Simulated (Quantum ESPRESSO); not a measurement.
**O K ELNES/XANES of Bi2TeO2 (C2) from DFT**

What does one-electron theory with a core hole give for the O K edge of Bi2TeO2 (C2)?

Method: X-ray absorption near-edge structure, plane-wave PAW PBEsol, one-electron final states by a Lanczos continued fraction, without spin-orbit coupling, in Quantum ESPRESSO 7.5.

Report form: the programs' logs are mostly left out.

## Step 1: The starting structure

The structure is orthorhombic, space group Fmm2 (No. 42). The conventional cell has a = 5.641 Å, b = 12.746 Å, c = 5.641 Å, α = 90.00°, β = 90.00°, γ = 90.00°. Bi has 4 O at 2.34 Å and 4 Te at 3.42 to 3.45 Å nearest. Nearest to Te lie 8 Bi at 3.42 to 3.45 Å. Nearest to O lie 4 Bi at 2.34 Å. Farther neighbours and most contacts between anions are not listed. That group holds within 0.01 Å; judged at 0.001 Å it is C2 (No. 5).

## Step 2: The field without a hole

A plain self-consistent run shows whether there is a gap, which decides the set-up of the core-hole run.

File scf.in:

```
&control
   calculation='scf', prefix='x', pseudo_dir='../pp', outdir='tmp', tprnfor=.true.
/
&system
   ibrav=0, nat=5, ntyp=4, nbnd=29
   ecutwfc=50, ecutrho=510
   occupations='smearing', smearing='mv', degauss=0.015
/
&electrons
   conv_thr=5.0e-08, electron_maxstep=120
   mixing_beta=0.5
/
ATOMIC_SPECIES
Bi 1.0 Bi.pbesol-dn-kjpaw.UPF
Te 1.0 Te.pbesol-n-kjpaw.UPF
O3 1.0 O.pbesol-n-kjpaw.UPF
O 1.0 O.pbesol-n-kjpaw.UPF
CELL_PARAMETERS angstrom
  2.82056338 -2.82048611 0.00000000
  2.82056338 2.82048611 0.00000000
  -2.81149471 0.00000000 6.37278974
ATOMIC_POSITIONS crystal
Bi   0.34474649 0.34671675 0.69213103
Bi   0.65328325 0.65525351 0.30786897
Te   0.99558864 0.00441136 0.00000000
O3   0.24803162 0.75196838 0.50000000
O    0.74818802 0.25181198 0.50000000
K_POINTS automatic
7 7 4 0 0 0
```

File Bi.pbesol-dn-kjpaw.ld1.in:

```
&input
   title='Bi', zed=83., rel=1, iswitch=3, dft='PBESOL',
   config='[Xe] 4f14 6s2 6p3 5d10'
/
&inputp
   file_pseudopw='Bi.pbesol-dn-kjpaw.UPF', author='',
   lpaw=.true.,
   pseudotype=3,
   lloc=-1,
   rcloc=2.1,
   which_augfun='PSQ',
   rmatch_augfun_nc=.true.,
   nlcc=.true.,
   new_core_ps=.true.,
   rcore=1.6,
   tm=.true.,
   lgipaw_reconstruction=.true., use_paw_as_gipaw=.true.
/
6
6S  1  0  2.00  0.00  1.70  2.00  0.0
6S  1  0  0.00  4.00  1.70  2.00  0.0
6P  2  1  3.00  0.00  2.20  2.40  0.0
6P  2  1  0.00  6.00  2.20  2.40  0.0
5D  3  2 10.00  0.00  0.90  1.60  0.0
5D  3  2  0.00  6.00  0.90  1.60  0.0
```

File Te.pbesol-n-kjpaw.ld1.in:

```
&input
   title='Te', zed=52., rel=1, iswitch=3, dft='PBESOL',
   config='[Kr] 5s2 5p4 4d10 5d-1'
/
&inputp
   file_pseudopw='Te.pbesol-n-kjpaw.UPF', author='',
   lpaw=.true.,
   pseudotype=3,
   lloc=-1,
   rcloc=2.1,
   which_augfun='PSQ',
   rmatch_augfun_nc=.true.,
   nlcc=.true.,
   new_core_ps=.true.,
   rcore=1.8,
   tm=.true.,
   lgipaw_reconstruction=.true., use_paw_as_gipaw=.true.
/
6
5S  1  0  2.00  0.00  1.70  2.10  0.0
5S  1  0  0.00  6.30  1.70  2.10  0.0
5P  2  1  4.00  0.00  1.60  2.30  0.0
5P  2  1  0.00  6.30  1.60  2.30  0.0
5D  3  2  0.00  0.50  1.60  2.40  0.0
5D  3  2  0.00  4.30  1.60  2.40  0.0
```

File O.pbesol-n-kjpaw.ld1.in:

```
&input
   title='O', zed=8., rel=1, iswitch=3, dft='PBESOL',
   config='[He] 2s2 2p4'
/
&inputp
   file_pseudopw='O.pbesol-n-kjpaw.UPF', author='',
   lpaw=.true.,
   pseudotype=3,
   lloc=-1,
   rcloc=1.1,
   which_augfun='PSQ',
   rmatch_augfun_nc=.true.,
   nlcc=.true.,
   new_core_ps=.true.,
   rcore=0.7,
   tm=.true.,
   lgipaw_reconstruction=.true., use_paw_as_gipaw=.true.
/
4
2S  1  0  2.00  0.00  1.00  1.30  0.0
2S  1  0  0.00  1.00  1.00  1.30  0.0
2P  2  1  4.00  0.00  0.90  1.35  0.0
2P  2  1  0.00  0.05  0.90  1.35  0.0
```

Started as:

```bash
> OMP_NUM_THREADS=1 mpirun --oversubscribe --bind-to none -np 4 pw.x -nk 4 -in scf.in > scf.out
```

The job ended after 50 s (4 MPI ranks of Intel Xeon 6975P-C (Granite Rapids), shared host; peak memory 0.26 GiB; 3.3 min of CPU time).

Absorbing atoms carry a label of their own (element plus a letter or digit), as the spectrum program needs them as separate species.

The mesh shows no gap, so the system is treated as a metal and the core electron is put at the Fermi level (neutral cell).

## Step 3: Spectrum without a core hole, O atom 4

Without a hole the spectrum is the empty density of states of the right symmetry on the absorber, weighted by matrix elements. It needs only the small cell and serves as the baseline.

The absorber has 4 Bi at 2.34 Å (tetrahedral, site symmetry 2).

File xspectra.in:

```
&input_xspectra
   calculation='xanes_dipole', edge='K'
   prefix='x', outdir='tmp', xiabs=3, xe0=10.5535
   xonly_plot=.false., x_save_file='xanes.sav'
   xniter=3000, xcheck_conv=20, xerror=0.005
   xcoordcrys=.false., xepsilon(1)=1, xepsilon(2)=0, xepsilon(3)=0
/
&plot
   xnepoint=413, xemin=-10, xemax=45, terminator=.true., cut_occ_states=.true.
   xgamma=0.4
/
&pseudos
   filecore='../O.wfc'
/
&cut_occ
   cut_desmooth=0.1, cut_stepl=0.05, cut_stepu=0.05, cut_ierror=1e-5
/
8 8 5 0 0 0
```

Started as:

```bash
> OMP_NUM_THREADS=1 mpirun --oversubscribe --bind-to none -np 4 xspectra.x -nk 4 -in xspectra.in > xspectra.out
```

It took 3.1 min on 4 MPI ranks; peak memory 0.22 GiB.

The O K spectrum, O atom 4, no core hole (energy from the energy zero of the input (xe0, at the border of filled and empty states); intensity scaled to a mean of 1 over the first 20 eV; the points at xe0, where the cut of filled states can leave a spike, are interpolated; polarised curves are means over the symmetry-equivalent atoms):

| E (eV) | isotropic | ε ∥ x | ε ∥ z |
| --- | --- | --- | --- |
| -2.00 | 0.06 | 0.06 | 0.06 |
| -1.25 | 0.09 | 0.09 | 0.09 |
| -0.50 | 0.14 | 0.15 | 0.13 |
| 0.25 | 0.30 | 0.32 | 0.27 |
| 1.00 | 0.76 | 0.80 | 0.67 |
| 1.75 | 1.65 | 1.66 | 1.62 |
| 2.50 | 2.22 | 2.16 | 2.33 |
| 3.25 | 2.28 | 2.34 | 2.18 |
| 4.00 | 2.46 | 2.54 | 2.28 |
| 4.75 | 2.09 | 2.07 | 2.14 |
| 5.50 | 0.98 | 0.82 | 1.31 |
| 6.25 | 0.59 | 0.53 | 0.70 |
| 7.00 | 0.44 | 0.45 | 0.42 |
| 7.75 | 0.49 | 0.51 | 0.46 |
| 8.50 | 0.75 | 0.80 | 0.65 |
| 9.25 | 0.82 | 0.86 | 0.74 |
| 10.00 | 0.97 | 1.06 | 0.78 |
| 10.75 | 0.78 | 0.80 | 0.75 |
| 11.50 | 0.72 | 0.76 | 0.65 |
| 12.25 | 0.65 | 0.71 | 0.53 |
| 13.00 | 0.52 | 0.57 | 0.42 |
| 13.75 | 0.59 | 0.67 | 0.42 |
| 14.50 | 1.06 | 1.26 | 0.66 |
| 15.25 | 1.28 | 1.40 | 1.02 |
| 16.00 | 1.09 | 1.04 | 1.19 |
| 16.75 | 0.81 | 0.73 | 0.98 |
| 17.50 | 0.69 | 0.59 | 0.87 |
| 18.25 | 0.66 | 0.61 | 0.76 |
| 19.00 | 0.60 | 0.59 | 0.64 |
| 19.75 | 0.61 | 0.58 | 0.67 |
| 20.50 | 0.54 | 0.53 | 0.57 |
| 21.25 | 0.55 | 0.51 | 0.64 |
| 22.00 | 0.57 | 0.49 | 0.73 |
| 22.75 | 0.64 | 0.49 | 0.93 |
| 23.50 | 0.63 | 0.51 | 0.89 |
| 24.25 | 0.71 | 0.59 | 0.97 |
| 25.00 | 0.85 | 0.70 | 1.13 |
| 25.75 | 0.88 | 0.78 | 1.08 |
| 26.50 | 0.86 | 0.84 | 0.92 |
| 27.25 | 0.80 | 0.84 | 0.71 |
| 28.00 | 0.85 | 1.00 | 0.55 |
| 28.75 | 0.83 | 1.05 | 0.42 |
| 29.50 | 0.82 | 0.98 | 0.48 |
| 30.25 | 0.87 | 0.99 | 0.65 |
| 31.00 | 0.84 | 0.94 | 0.63 |
| 31.75 | 0.66 | 0.70 | 0.58 |

Main maxima below 24 eV (height): 4.2 eV (2.48), 9.9 eV (0.98) and 15.4 eV (1.28). A K edge sees empty p states on the absorber.

## Step 4: Another broadening

The final state's lifetime shortens with energy, so measured features broaden above the edge; the saved Lanczos coefficients are redrawn with a width that grows.

File xspectra_plot.in:

```
&input_xspectra
   calculation='xanes_dipole', edge='K'
   prefix='x', outdir='tmp', xiabs=3, xe0=10.5535
   xonly_plot=.true., x_save_file='xanes.sav'
   xniter=3000, xcheck_conv=20, xerror=0.005
   xcoordcrys=.false., xepsilon(1)=1, xepsilon(2)=0, xepsilon(3)=0
/
&plot
   xnepoint=413, xemin=-10, xemax=45, terminator=.true., cut_occ_states=.true.
   gamma_mode='variable', gamma_energy(1)=4, gamma_energy(2)=25, gamma_value(1)=0.3, gamma_value(2)=2.5
/
&pseudos
   filecore='../O.wfc'
/
&cut_occ
   cut_desmooth=0.1, cut_stepl=0.05, cut_stepu=0.05, cut_ierror=1e-5
/
8 8 5 0 0 0
```

Started as:

```bash
> OMP_NUM_THREADS=1 xspectra.x -in xspectra_plot.in > xspectra_plot.out
```

Elapsed: 12 s, on 1 MPI rank; peak memory 0.05 GiB.

With a Lorentzian half width 0.3 eV up to 4 eV, rising linearly to 2.5 eV at 25 eV, the maxima are 4.2 eV (2.60), 9.9 eV (0.85) and 15.2 eV (0.92).

## Step 5: Reference energy of the supercell

The photon energy needs a difference of total energies, so the cell and mesh of the coming hole run are first run without a hole.

File scf.in:

```
&control
   calculation='scf', prefix='x', pseudo_dir='../pp', outdir='tmp', tprnfor=.true.
/
&system
   ibrav=0, nat=10, ntyp=3, nbnd=59
   ecutwfc=50, ecutrho=510
   occupations='smearing', smearing='mv', degauss=0.015
/
&electrons
   conv_thr=1.0e-07, electron_maxstep=120
   mixing_beta=0.5
/
ATOMIC_SPECIES
Bi 1.0 Bi.pbesol-dn-kjpaw.UPF
Te 1.0 Te.pbesol-n-kjpaw.UPF
O 1.0 O.pbesol-n-kjpaw.UPF
CELL_PARAMETERS angstrom
  0.00000000 5.64097222 0.00000000
  -5.64112676 0.00000000 0.00000000
  0.00906866 -2.82048611 6.37278974
ATOMIC_POSITIONS crystal
Bi   0.34705064 0.00033390 0.69213103
Bi   0.84705065 0.50033390 0.69213103
Bi   0.15491962 0.49966610 0.30786897
Bi   0.65491961 0.99966610 0.30786897
Te   0.50441136 0.50000000 0.00000000
Te   0.00441136 0.00000000 0.00000000
O    0.50196838 0.75000000 0.50000000
O    0.00196839 0.25000000 0.50000000
O    0.00181198 0.75000000 0.50000000
O    0.50181198 0.25000000 0.50000000
K_POINTS automatic
5 5 5 0 0 0
```

Started as:

```bash
> OMP_NUM_THREADS=1 mpirun --oversubscribe --bind-to none -np 4 pw.x -nk 4 -in scf.in > scf.out
```

Elapsed: 2.3 min, on 4 MPI ranks; peak memory 0.46 GiB; 9.1 min of CPU time.

Reference energy: -2720714.686 eV with the cores included.

## Step 6: The atom with a core hole

The frozen core must hold the hole, so the absorber gets a data set of its own.

File O.pbesol-n-kjpaw-1sch.ld1.in:

```
&input
   title='O', zed=8., rel=1, iswitch=3, dft='PBESOL',
   config='1s1 2s2 2p5'
/
&inputp
   file_pseudopw='O.pbesol-n-kjpaw-1sch.UPF', author='',
   lpaw=.true.,
   pseudotype=3,
   lloc=-1,
   rcloc=1.1,
   which_augfun='PSQ',
   rmatch_augfun_nc=.true.,
   nlcc=.true.,
   new_core_ps=.true.,
   rcore=0.7,
   tm=.true.,
   zval=7,
   lgipaw_reconstruction=.true., use_paw_as_gipaw=.true.
/
4
2S  1  0  2.00  0.00  1.00  1.30  0.0
2S  1  0  0.00  1.00  1.00  1.30  0.0
2P  2  1  5.00  0.00  0.90  1.35  0.0
2P  2  1  0.00  0.05  0.90  1.35  0.0
```

Started as:

```bash
> ld1.x < O.pbesol-n-kjpaw-1sch.ld1.in > O.pbesol-n-kjpaw-1sch.ld1.out
```

It took 0.94 s on 1 MPI rank; peak memory 0.12 GiB.

Removing the core electron and adding it to the valence shell costs the free atom 532.9 eV.

## Step 7: Supercell with XCH, O atom 4

The holes are 5.6 Å apart. The excited electron is kept in the cell, where it fills the lowest empty states and screens the hole.

Changes to scf.in since step 5:

```diff
@@ -4,3 +4,3 @@
 &system
-   ibrav=0, nat=10, ntyp=3, nbnd=59
+   ibrav=0, nat=10, ntyp=4, nbnd=60
    ecutwfc=50, ecutrho=510
@@ -15,2 +15,3 @@
 Te 1.0 Te.pbesol-n-kjpaw.UPF
+O0 1.0 O.pbesol-n-kjpaw-1sch.UPF
 O 1.0 O.pbesol-n-kjpaw.UPF
@@ -27,3 +28,3 @@
 Te   0.00441136 0.00000000 0.00000000
-O    0.50196838 0.75000000 0.50000000
+O0   0.50196838 0.75000000 0.50000000
 O    0.00196839 0.25000000 0.50000000
```

Started as:

```bash
> OMP_NUM_THREADS=1 mpirun --oversubscribe --bind-to none -np 4 pw.x -nk 4 -in scf.in > scf.out
```

Wall time 2 min (4 MPI ranks); peak memory 0.47 GiB; 8.1 min of CPU time.

Energy with the hole: -2720178.395 eV, cores included.

## Step 8: Spectrum with XCH, O atom 4

The Lanczos recursion gives the spectrum without computing empty bands; each polarisation needs a run of its own on the full k mesh. xe0 is set between filled and empty states, and states below it are cut, here at the Fermi level, which holds the excited electron. The file of filecore holds the core orbital, taken from the hole-free data set.

Changes to xspectra.in since step 3:

```diff
@@ -2,3 +2,3 @@
    calculation='xanes_dipole', edge='K'
-   prefix='x', outdir='tmp', xiabs=3, xe0=10.5535
+   prefix='x', outdir='tmp', xiabs=3, xe0=11.4017
    xonly_plot=.false., x_save_file='xanes.sav'
@@ -17,2 +17,2 @@
 /
-8 8 5 0 0 0
+6 5 6 0 0 0
```

xspectra_1.in, as its differences from xspectra.in of step 8:

```diff
@@ -5,3 +5,3 @@
    xniter=3000, xcheck_conv=20, xerror=0.005
-   xcoordcrys=.false., xepsilon(1)=1, xepsilon(2)=0, xepsilon(3)=0
+   xcoordcrys=.false., xepsilon(1)=0, xepsilon(2)=1, xepsilon(3)=0
 /
```

xspectra_2.in, as its differences from xspectra_1.in of step 8:

```diff
@@ -5,3 +5,3 @@
    xniter=3000, xcheck_conv=20, xerror=0.005
-   xcoordcrys=.false., xepsilon(1)=0, xepsilon(2)=1, xepsilon(3)=0
+   xcoordcrys=.false., xepsilon(1)=0, xepsilon(2)=0, xepsilon(3)=1
 /
```

Started as:

```bash
> OMP_NUM_THREADS=1 mpirun --oversubscribe --bind-to none -np 4 xspectra.x -nk 4 -in xspectra.in > xspectra.out
```

It took 8.7 min on 4 MPI ranks; peak memory 0.35 GiB; 35 min of CPU time.

The O K spectrum, O atom 4, excited-electron core hole (neutral cell) (energy from the energy zero of the input (xe0, at the border of filled and empty states); intensity scaled to a mean of 1 over the first 20 eV; the points at xe0, where the cut of filled states can leave a spike, are interpolated; polarised curves are means over the symmetry-equivalent atoms):

| E (eV) | isotropic | ε ∥ x | ε ∥ y | ε ∥ z |
| --- | --- | --- | --- | --- |
| -2.0 | 0.11 | 0.11 | 0.11 | 0.10 |
| -1.0 | 0.22 | 0.23 | 0.23 | 0.21 |
| 0.0 | 1.05 | 1.05 | 1.13 | 0.97 |
| 1.0 | 2.32 | 2.30 | 2.38 | 2.28 |
| 2.0 | 1.93 | 2.01 | 1.93 | 1.85 |
| 3.0 | 1.80 | 1.78 | 1.83 | 1.79 |
| 4.0 | 1.01 | 0.87 | 0.94 | 1.24 |
| 5.0 | 0.46 | 0.40 | 0.41 | 0.56 |
| 6.0 | 0.39 | 0.41 | 0.40 | 0.35 |
| 7.0 | 0.68 | 0.74 | 0.73 | 0.57 |
| 8.0 | 0.86 | 0.95 | 0.91 | 0.74 |
| 9.0 | 1.05 | 1.12 | 1.19 | 0.85 |
| 10.0 | 0.73 | 0.76 | 0.74 | 0.68 |
| 11.0 | 0.78 | 0.85 | 0.87 | 0.63 |
| 12.0 | 0.60 | 0.65 | 0.66 | 0.50 |
| 13.0 | 0.96 | 1.16 | 1.10 | 0.61 |
| 14.0 | 1.55 | 1.67 | 1.70 | 1.26 |
| 15.0 | 1.09 | 0.87 | 0.94 | 1.45 |
| 16.0 | 0.80 | 0.71 | 0.69 | 1.01 |
| 17.0 | 0.72 | 0.64 | 0.65 | 0.87 |
| 18.0 | 0.68 | 0.64 | 0.63 | 0.77 |
| 19.0 | 0.65 | 0.61 | 0.58 | 0.74 |
| 20.0 | 0.63 | 0.58 | 0.57 | 0.75 |
| 21.0 | 0.75 | 0.61 | 0.63 | 1.01 |
| 22.0 | 0.78 | 0.64 | 0.61 | 1.09 |
| 23.0 | 0.87 | 0.73 | 0.74 | 1.13 |
| 24.0 | 1.09 | 0.97 | 1.04 | 1.25 |
| 25.0 | 1.10 | 1.13 | 1.06 | 1.10 |
| 26.0 | 0.98 | 1.11 | 1.10 | 0.74 |
| 27.0 | 0.99 | 1.19 | 1.25 | 0.53 |
| 28.0 | 0.92 | 1.18 | 1.11 | 0.47 |
| 29.0 | 0.93 | 1.01 | 1.05 | 0.72 |
| 30.0 | 0.82 | 0.91 | 0.87 | 0.70 |
| 31.0 | 0.63 | 0.64 | 0.65 | 0.60 |
| 32.0 | 0.58 | 0.58 | 0.59 | 0.56 |

Main maxima below 24 eV (height): 1.1 eV (2.33), 2.3 eV (1.98), 8.8 eV (1.08), 10.8 eV (0.80) and 13.8 eV (1.59). 

The total-energy difference is 536.29 eV. One term is added: -8.91 eV, since the hole is spin-paired here and a spin-polarised one costs that much less in the free atom (computed apart). The photon energy is then 527.38 eV. The functional leaves an error in such absolute values: in the free atom PBEsol prices this hole 2.1 eV below PBE (computed apart), and PBE is itself good to a few eV.

## Step 9: Another broadening

Changes to xspectra_plot.in since step 4:

```diff
@@ -2,3 +2,3 @@
    calculation='xanes_dipole', edge='K'
-   prefix='x', outdir='tmp', xiabs=3, xe0=10.5535
+   prefix='x', outdir='tmp', xiabs=3, xe0=11.4017
    xonly_plot=.true., x_save_file='xanes.sav'
@@ -17,2 +17,2 @@
 /
-8 8 5 0 0 0
+6 5 6 0 0 0
```

Started as:

```bash
> OMP_NUM_THREADS=1 xspectra.x -in xspectra_plot.in > xspectra_plot.out
```

Wall time 7.9 s (1 MPI rank); peak memory 0.05 GiB.

With a Lorentzian half width 0.3 eV up to 4 eV, rising linearly to 2.5 eV at 25 eV, the maxima are 1.1 eV (2.51), 2.3 eV (2.07), 8.8 eV (0.92) and 13.9 eV (1.07).

## Step 10: Cell without a hole, the energy reference

The cell and mesh change for the next run, so it gets a reference energy of its own.

File scf.in:

```
&control
   calculation='scf', prefix='x', pseudo_dir='../pp', outdir='tmp', tprnfor=.true.
/
&system
   ibrav=0, nat=5, ntyp=3, nbnd=29
   ecutwfc=50, ecutrho=510
   occupations='smearing', smearing='mv', degauss=0.015
/
&electrons
   conv_thr=5.0e-08, electron_maxstep=120
   mixing_beta=0.5
/
ATOMIC_SPECIES
Bi 1.0 Bi.pbesol-dn-kjpaw.UPF
Te 1.0 Te.pbesol-n-kjpaw.UPF
O 1.0 O.pbesol-n-kjpaw.UPF
CELL_PARAMETERS angstrom
  2.82056338 -2.82048611 0.00000000
  2.82056338 2.82048611 0.00000000
  -2.81149471 0.00000000 6.37278974
ATOMIC_POSITIONS crystal
Bi   0.34474649 0.34671675 0.69213103
Bi   0.65328325 0.65525351 0.30786897
Te   0.99558864 0.00441136 0.00000000
O    0.24803162 0.75196838 0.50000000
O    0.74818802 0.25181198 0.50000000
K_POINTS automatic
7 7 4 0 0 0
```

Started as:

```bash
> OMP_NUM_THREADS=1 mpirun --oversubscribe --bind-to none -np 4 pw.x -nk 4 -in scf.in > scf.out
```

The job ended after 49 s (4 MPI ranks; peak memory 0.25 GiB).

[end of part 1 of 2]

[Logs are printed without paths, hosts, clocks, repeated set-up lines and the standing remarks that a program may print on its own settings, such as how far it seeks lower states.]

[Hosts, paths, dates, database ids (printed as entryN), source tags and the programs' standing remarks are cut or masked in the printed files.]

[Lists of maxima count a maximum above −3 eV only where it reaches 4 % of the highest in the window and stands out from its surroundings by 2 % of it (1.5 % where it reaches 55 %); shoulders and weaker maxima are passed over, and of the rest the first, up to two pre-edge ones and the few strongest are named.]
